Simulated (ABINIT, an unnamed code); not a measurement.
## TlCl (Pm-3m): elastic constants by linear response

How stiff is TlCl (Pm-3m), and how do its ions respond?

Calculated with ABINIT 10.8.3; DFT LDA, scalar-relativistic, plane waves, PseudoDojo norm-conserving pseudopotentials.

The database entry behind the starting cell differs from later determinations by our own check (0.1 to 0.3 % short, probably kX units), so it need not match the best structure at ambient conditions.

## (1) Set-up

It takes space group Pm-3m (No. 221, cubic). The conventional cell has a = 3.693 Å, b = 3.693 Å, c = 3.693 Å, α = 90.00°, β = 90.00°, γ = 90.00°. Nearest to Tl lie 8 Cl at 3.20 Å. Cl has 8 Tl at 3.20 Å nearest. Farther neighbours and most contacts between anions are not listed.

## (2) Relaxation

The harmonic expansion starts where the forces on the atoms vanish, and stress shifts the frequencies, so cell and atoms are relaxed with tight thresholds.

The starting cell comes from a relaxation made beforehand in the unnamed code (LDA, PseudoDojo NC).

relax.abi reads:

```
# relaxation
ionmov 2
optcell 2
dilatmx 1.08
ntime 40
tolmxf 1.0d-05
tolvrs 1.0d-14
prtwf 0
prtden 0
chksymtnons 0

# basis, mesh and filling
ecut 27.0
ecutsm 0.5
ngkpt 6 6 6
nshiftk 1
shiftk 0.0 0.0 0.0
istwfk *1
occopt 1
nband 10
nstep 100
diemac 9.0
prtebands 0
prtgsr 0
useylm 1

# cell and atoms
acell 6.979691594 6.979691594 6.979691594
rprim 
    1.0 0.0 0.0
    0.0 1.0 0.0
    0.0 0.0 1.0
ntypat 2
znucl 81 17
natom 2
typat 1 2
xred 
    0.0 0.0 0.0
    0.5 0.5 0.5
pp_dirpath "./pseudo"
pseudos "Tl.upf, Cl.upf"
```

Started as:

```
$ OMP_NUM_THREADS=1 mpirun -n 2 abinit relax.abi > relax.log
```

Numbers of over 12 decimals in the logs are rounded to 6 here.

relax.abo, the main output file:

```text
[banners, grids, parts of the stress and lines that vanish by symmetry left out]
- input  file    -> relax.abi
- output file    -> relax.abo
- root for input  files -> relaxi
[...]
Symmetries : space group Pm -3 m (#221); Bravais cP (primitive cubic)
[...]
mpw =        2897          nfft =       46656          nkpt =          20
[...]
== DATASET  1 ==================================================================
[...]
cutoff_energies: {ecut:  27.0, pawecutdg:  -1.0, }
[...]
ETOT  1  -75.906571445188    -7.591E+01 5.073E-01 8.952E+02
 ETOT  2  -76.917570291214    -1.011E+00 1.266E-01 1.068E+03
 ETOT  3  -77.117948149979    -2.004E-01 2.106E-03 1.098E+02
 ETOT  4  -77.127313828030    -9.366E-03 4.968E-03 7.191E+01
 ETOT  5  -77.139457278374    -1.214E-02 2.021E-04 8.784E+00
[...]
ETOT 14  -77.141171892627     3.325E-12 7.617E-13 1.084E-13
 ETOT 15  -77.141171892630    -3.453E-12 2.049E-14 1.473E-15
 At SCF step   15       vres2   =  1.47E-15 < tolvrs=  1.00E-14 =>converged.
[...]
sigma(1 1)=  9.20669055E-08  sigma(3 2)=  0.00000000E+00
  sigma(2 2)=  9.20669055E-08  sigma(3 1)=  0.00000000E+00
  sigma(3 3)=  9.20669055E-08  sigma(2 1)=  0.00000000E+00
[...]
convergence: {deltae: -3.453E-12, res2:  1.473E-15, residm:  2.049E-14, diffor: null, }
etotal    :  -7.71411719E+01
[...]
At Broyd/MD step   1, gradients are converged :
[...]
sigma(1 1)=  9.20669055E-08  sigma(3 2)=  0.00000000E+00
  sigma(2 2)=  9.20669055E-08  sigma(3 1)=  0.00000000E+00
  sigma(3 3)=  9.20669055E-08  sigma(2 1)=  0.00000000E+00
[...]
- sigma(1 1)=  2.70870188E-03  sigma(3 2)=  0.00000000E+00
- sigma(2 2)=  2.70870188E-03  sigma(3 1)=  0.00000000E+00
- sigma(3 3)=  2.70870188E-03  sigma(2 1)=  0.00000000E+00
[...]
fcart     -0.0000000000E+00 -0.0000000000E+00 -0.0000000000E+00
           strten      9.2066905518E-08  9.2066905518E-08  9.2066905521E-08
================================================================================

[key lines of the parts left out:]
pressure_GPa:  -2.7087E-03
Total energy (etotal) [Ha]= -7.71411718926303E+01
```

Run time: 8.4 s. Hardware: 2 MPI ranks of Intel Xeon 6975P-C (Granite Rapids), shared host; 16 s of CPU time.

Little changed from the start: no atom moved by 0.005 Å and no cell edge by 0.1 %.

This step gave:

```
volume per atom : 25.19 Å³
pressure        : -0.002709 GPa
```

## (3) Ground state

First-order wavefunctions inherit every error of the ground state, hence the very tight tolvrs. ecutsm smooths the kinetic energy at the cutoff, which the strain response needs since the basis changes with the cell.

gs.abi reads:

```
# ground state
tolvrs 1.0d-16
prtden 1
prtwf 1

# basis, mesh and filling
ecut 27.0
ecutsm 0.5
ngkpt 6 6 6
nshiftk 1
shiftk 0.0 0.0 0.0
istwfk *1
occopt 1
nband 10
nstep 100
diemac 9.0
prtebands 0
prtgsr 0
useylm 1

# cell and atoms
acell 6.979691594 6.979691594 6.979691594
rprim 
    1.0 0.0 0.0
    0.0 1.0 0.0
    0.0 0.0 1.0
ntypat 2
znucl 81 17
natom 2
typat 1 2
xred 
    0.0 0.0 0.0
    0.5 0.5 0.5
pp_dirpath "./pseudo"
pseudos "Tl.upf, Cl.upf"
```

Started as:

```
$ OMP_NUM_THREADS=1 mpirun -n 2 abinit gs.abi > gs.log
```

gs.abo, the main output file:

```text
[banners, grids, parts of the stress and lines that vanish by symmetry left out]
- input  file    -> gs.abi
- output file    -> gs.abo
- root for input  files -> gsi
[...]
Symmetries : space group Pm -3 m (#221); Bravais cP (primitive cubic)
[...]
mpw =        2301          nfft =       46656          nkpt =          20
[...]
== DATASET  1 ==================================================================
[...]
cutoff_energies: {ecut:  27.0, pawecutdg:  -1.0, }
[...]
ETOT  1  -75.705566414170    -7.571E+01 4.419E-01 1.136E+03
 ETOT  2  -76.822691961161    -1.117E+00 6.710E-02 1.472E+03
 ETOT  3  -77.106568996068    -2.839E-01 3.565E-02 1.562E+02
 ETOT  4  -77.119691847427    -1.312E-02 2.989E-03 1.049E+02
 ETOT  5  -77.139143763319    -1.945E-02 5.096E-03 1.142E+01
[...]
ETOT 18  -77.141171892635     3.723E-12 9.595E-16 1.860E-16
 ETOT 19  -77.141171892635     8.527E-14 3.728E-16 4.290E-17
 At SCF step   19       vres2   =  4.29E-17 < tolvrs=  1.00E-16 =>converged.
[...]
sigma(1 1)=  9.20727560E-08  sigma(3 2)=  0.00000000E+00
  sigma(2 2)=  9.20727560E-08  sigma(3 1)=  0.00000000E+00
  sigma(3 3)=  9.20727560E-08  sigma(2 1)=  0.00000000E+00
[...]
convergence: {deltae:  8.527E-14, res2:  4.290E-17, residm:  3.728E-16, diffor: null, }
etotal    :  -7.71411719E+01
[...]
sigma(1 1)=  9.20727560E-08  sigma(3 2)=  0.00000000E+00
  sigma(2 2)=  9.20727560E-08  sigma(3 1)=  0.00000000E+00
  sigma(3 3)=  9.20727560E-08  sigma(2 1)=  0.00000000E+00
[...]
- sigma(1 1)=  2.70887401E-03  sigma(3 2)=  0.00000000E+00
- sigma(2 2)=  2.70887401E-03  sigma(3 1)=  0.00000000E+00
- sigma(3 3)=  2.70887401E-03  sigma(2 1)=  0.00000000E+00
[...]
fcart     -0.0000000000E+00 -0.0000000000E+00 -0.0000000000E+00
           strten      9.2072756039E-08  9.2072756044E-08  9.2072756037E-08
================================================================================

[key lines of the parts left out:]
pressure_GPa:  -2.7089E-03
```

Run time: 8.9 s. Hardware: 2 MPI ranks.

The cell stands at -0.0027 GPa, close enough for phonons.

## (4) Empty bands

Empty bands on the ground state's density check that the gap assumed so far is there in this cell.

gap.abi reads:

```
# empty bands on the ground state's density
iscf -2
getden_filepath "gso_DEN"
tolwfr 1.0d-12
nbdbuf 2
prtwf 0

# basis, mesh and filling
ecut 27.0
ecutsm 0.5
ngkpt 6 6 6
nshiftk 1
shiftk 0.0 0.0 0.0
istwfk *1
occopt 1
nband 14
nstep 100
diemac 9.0
prtebands 0
prtgsr 0
useylm 1

# cell and atoms
acell 6.979691594 6.979691594 6.979691594
rprim 
    1.0 0.0 0.0
    0.0 1.0 0.0
    0.0 0.0 1.0
ntypat 2
znucl 81 17
natom 2
typat 1 2
xred 
    0.0 0.0 0.0
    0.5 0.5 0.5
pp_dirpath "./pseudo"
pseudos "Tl.upf, Cl.upf"
```

Started as:

```
$ OMP_NUM_THREADS=1 mpirun -n 2 abinit gap.abi > gap.log
```

gap.abo, the main output file:

```text
[banners, grids, parts of the stress and lines that vanish by symmetry left out]
- input  file    -> gap.abi
- output file    -> gap.abo
- root for input  files -> gapi
[...]
Symmetries : space group Pm -3 m (#221); Bravais cP (primitive cubic)
[...]
mpw =        2301          nfft =       46656          nkpt =          20
[...]
== DATASET  1 ==================================================================
[...]
cutoff_energies: {ecut:  27.0, pawecutdg:  -1.0, }
[...]
-outvars: echo values of variables after computation
            acell      6.9796915940E+00  6.9796915940E+00  6.9796915940E+00 Bohr
================================================================================
```

Elapsed: 5.5 s, on 2 MPI ranks; 11 s of CPU time.

Numbers from this step:

| Quantity | Value |
| --- | --- |
| gap on the k-mesh | 1.573 eV |

In this cell the gap on the mesh is 1.6 eV, direct, so fixed occupations hold.

## (5) Zone-centre response

The derivative of the wavefunctions by k comes first, since the response to a field is built on it; then the field and the displacements that symmetry doesn't supply are solved at q = 0. Strain perturbations add the elastic tensor; with an inversion centre the piezoelectric one vanishes.

It reads the wavefunctions written in step 3.

dfpt_gamma.abi reads:

```
ndtset 2

# common to the responses
getwfk_filepath "gso_WFK"
kptopt 2
nqpt 1
qpt 0.0 0.0 0.0
asr 0
chneut 0

# d/dk
rfelfd1 2
rfdir1 1 1 1
iscf1 -3
tolwfr1 1.0d-20

# displacements, field, strain
rfphon2 1
rfatpol2 1 2
rfdir2 1 1 1
rfelfd2 3
getddk2 1
rfstrs2 3
tolvrs2 1.0d-10
prtwf2 0

# basis, mesh and filling
ecut 27.0
ecutsm 0.5
ngkpt 6 6 6
nshiftk 1
shiftk 0.0 0.0 0.0
istwfk *1
occopt 1
nband 10
nstep 100
diemac 9.0
prtebands 0
prtgsr 0
useylm 1

# cell and atoms
acell 6.979691594 6.979691594 6.979691594
rprim 
    1.0 0.0 0.0
    0.0 1.0 0.0
    0.0 0.0 1.0
ntypat 2
znucl 81 17
natom 2
typat 1 2
xred 
    0.0 0.0 0.0
    0.5 0.5 0.5
pp_dirpath "./pseudo"
pseudos "Tl.upf, Cl.upf"
```

Started as:

```
$ OMP_NUM_THREADS=1 mpirun -n 2 abinit dfpt_gamma.abi > dfpt_gamma.log
```

dfpt_gamma.abo, the main output file:

```text
[banners, grids, parts of the stress and lines that vanish by symmetry left out]
- input  file    -> dfpt_gamma.abi
- output file    -> dfpt_gamma.abo
- root for input  files -> dfpt_gammai
[...]
DATASET    1 : space group Pm -3 m (#221); Bravais cP (primitive cubic)
[...]
nfft =       46656          nkpt =         112
[...]
DATASET    2 : space group Pm -3 m (#221); Bravais cP (primitive cubic)
[...]
nfft =       46656          nkpt =         112
[...]
== DATASET  1 ==================================================================
[...]
cutoff_energies: {ecut:  27.0, pawecutdg:  -1.0, }
[...]
- 17.00000   7.00000  180309                  znucl, zion, pspdat
[...]
Perturbation : derivative vs k along direction   1
[...]
-ETOT  1  -28.952361382165     -2.895E+01 1.644E+00 0.000E+00
 ETOT  2  -29.011033479780     -5.867E-02 1.829E-02 0.000E+00
 ETOT  3  -29.011524346236     -4.909E-04 1.492E-04 0.000E+00
 ETOT  4  -29.011531602659     -7.256E-06 7.306E-06 0.000E+00
 ETOT  5  -29.011531747756     -1.451E-07 3.506E-07 0.000E+00
[...]
At SCF step   16   max residual=  9.97E-21 < tolwfr=  1.00E-20 =>converged.
[...]
Perturbation : derivative vs k along direction   2
[...]
-ETOT  1  -28.952092589602     -2.895E+01 1.644E+00 0.000E+00
[...]
At SCF step   16   max residual=  9.99E-21 < tolwfr=  1.00E-20 =>converged.
[...]
Perturbation : derivative vs k along direction   3
[...]
-ETOT  1  -28.952361446733     -2.895E+01 1.644E+00 0.000E+00
[...]
At SCF step   16   max residual=  9.97E-21 < tolwfr=  1.00E-20 =>converged.
[...]
1        1       1.2386526323    0.0000000000
     1        2       0.0000000000    0.0000000000
     1        3       0.0000000000    0.0000000000
     2        1       0.0000000000    0.0000000000
     2        2       1.2386526323   -0.0000000000
     2        3       0.0000000000    0.0000000000
     3        1       0.0000000000    0.0000000000
     3        2       0.0000000000    0.0000000000
     3        3       1.2386526323   -0.0000000000
[...]
== DATASET  2 ==================================================================
[...]
cutoff_energies: {ecut:  27.0, pawecutdg:  -1.0, }
[...]
Perturbation : displacement of atom   1   along direction   1
[...]
-ETOT  1   3.438090     -7.583E+03 1.428E+01 2.710E+01
[...]
At SCF step   11       vres2   =  2.45E-11 < tolvrs=  1.00E-10 =>converged.
[...]
Perturbation : displacement of atom   2   along direction   1
[...]
-ETOT  1   1.232765     -5.880E+02 3.111E+00 7.726E+01
[...]
At SCF step   13       vres2   =  1.32E-11 < tolvrs=  1.00E-10 =>converged.
[...]
Perturbation : homogeneous electric field along direction   1
[...]
-ETOT  1  -97.220835146417     -9.722E+01 2.004E+01 3.943E+04
[...]
At SCF step   11       vres2   =  8.01E-11 < tolvrs=  1.00E-10 =>converged.
[...]
-ETOT  1   17.830591379513     -8.040E+01 7.534E+00 2.770E+04
[...]
At SCF step   11       vres2   =  1.23E-11 < tolvrs=  1.00E-10 =>converged.
[...]
-ETOT  1   17.835206070191     -8.039E+01 7.534E+00 2.771E+04
[...]
-ETOT  1   17.830592765178     -8.040E+01 7.534E+00 2.770E+04
[...]
-ETOT  1   1.561989     -5.421E+01 2.527E+00 3.581E+03
[...]
-ETOT  1   1.562161     -5.421E+01 2.527E+00 3.581E+03
[...]
At SCF step    8       vres2   =  5.90E-11 < tolvrs=  1.00E-10 =>converged.
[...]
-ETOT  1   1.561989     -5.421E+01 2.527E+00 3.581E+03
[...]
ETOT  7  0.165748     -3.423E-10 5.383E-11 7.211E-09
 ETOT  8  0.165748     -8.669E-12 6.073E-13 5.675E-11
 At SCF step    8       vres2   =  5.67E-11 < tolvrs=  1.00E-10 =>converged.
[...]
Dielectric tensor, in cartesian coordinates,
[...]
1    4   1    4         6.6726086689        -0.0000000000
   1    4   2    4        -0.0000000000        -0.0000000000
   1    4   3    4        -0.0000000000        -0.0000000000
   2    4   1    4        -0.0000000000        -0.0000000000
   2    4   2    4         6.6726086689        -0.0000000000
   2    4   3    4        -0.0000000000        -0.0000000000
   3    4   1    4        -0.0000000000        -0.0000000000
   3    4   2    4        -0.0000000000        -0.0000000000
   3    4   3    4         6.6726086689        -0.0000000000
  Effective charges, in cartesian coordinates,
[...]
1    1   1    4         2.1296957374         0.0000000000
   2    1   1    4         0.0000000000         0.0000000000
   3    1   1    4         0.0000000000         0.0000000000
   1    2   1    4        -2.1559867444         0.0000000000
   2    2   1    4         0.0000000000         0.0000000000
[...]
Effective charges, in cartesian coordinates,
[...]
Rigid-atom elastic tensor , in cartesian coordinates,
[...]
Rigid-atom proper piezoelectric tensor, in cartesian coordinates,
[...]
2    4   2    6         0.0000000000         0.0000000000
   2    4   3    6         0.0000000000         0.0000000000
   3    4   1    5         0.0000000000         0.0000000000
   3    4   2    5         0.0000000000         0.0000000000
   3    4   3    5         0.0000000000         0.0000000000
   3    4   1    6         0.0000000000         0.0000000000
   3    4   2    6         0.0000000000         0.0000000000
   3    4   3    6         0.0000000000         0.0000000000
  Phonon wavevector (reduced coordinates) :  0.00000  0.00000  0.00000
 Phonon energies in Hartree :
[...]
Phonon frequencies in cm-1    :
-  4.179188E-01  4.179189E-01  4.179192E-01  6.455995E+01  6.455995E+01
-  6.455995E+01
  Phonon at Gamma, with non-analyticity in the
[...]
Phonon energies in Hartree :
[...]
Phonon frequencies in cm-1    :
-  4.179188E-01  4.179189E-01  4.884726E-01  6.455995E+01  6.455995E+01
-  1.631105E+02
  Phonon at Gamma, with non-analyticity in the
[...]
Phonon energies in Hartree :
[...]
Phonon frequencies in cm-1    :
-  4.179188E-01  4.179192E-01  4.884724E-01  6.455995E+01  6.455995E+01
-  1.631105E+02
  Phonon at Gamma, with non-analyticity in the
[...]
Phonon energies in Hartree :
[...]
Phonon frequencies in cm-1    :
-  4.179189E-01  4.179192E-01  4.884723E-01  6.455995E+01  6.455995E+01
-  1.631105E+02
[...]
fcart2     0.0000000000E+00  0.0000000000E+00  0.0000000000E+00
           strten2     0.0000000000E+00  0.0000000000E+00  0.0000000000E+00
================================================================================
```

Elapsed: 3.4 min, on 2 MPI ranks; 6.7 min of CPU time.

This step gave:

```
miss of the charge sum rule                                       : 0.02629 e
largest acoustic frequency at the zone centre before the sum rule : 0.42 cm⁻¹
highest optical zone-centre mode (no LO-TO term)                  : 64.56 cm⁻¹
lowest optical zone-centre mode                                   : 64.56 cm⁻¹
mean high-frequency dielectric constant                           : 6.673
largest Born charge in size (third of the trace)                  : 2.156 e
```

Born charge (rows field, columns displacement), before the sum rule (e), principal values of the symmetric part by kind of site:

| atom | atoms with these values | low | middle | high | mean |
| --- | --- | --- | --- | --- | --- |
| Tl1 | 1 | 2.13 | 2.13 | 2.13 | 2.13 |
| Cl2 | 1 | -2.16 | -2.16 | -2.16 | -2.16 |

In full for Tl1:

```
2.13 0.00 0.00
0.00 2.13 0.00
0.00 0.00 2.13
```

High-frequency dielectric tensor:

```
6.67 0.00 0.00
0.00 6.67 0.00
0.00 0.00 6.67
```

The acoustic modes at Γ come out as far as 0.4 cm⁻¹ from zero, where they should vanish, a small numerical error; the Born charges miss their sum rule by 0.026 e, which is fair.

[end of part 1 of 3]

[Host names and launcher messages were left out of these logs when they were recorded.]

[Logs are printed without paths, hosts, clocks, repeated set-up lines and the standing remarks that a program may print on its own settings, such as how far it seeks lower states.]

[Hosts, paths, dates, database ids (printed as entryN), source tags and the programs' standing remarks are cut or masked in the printed files.]
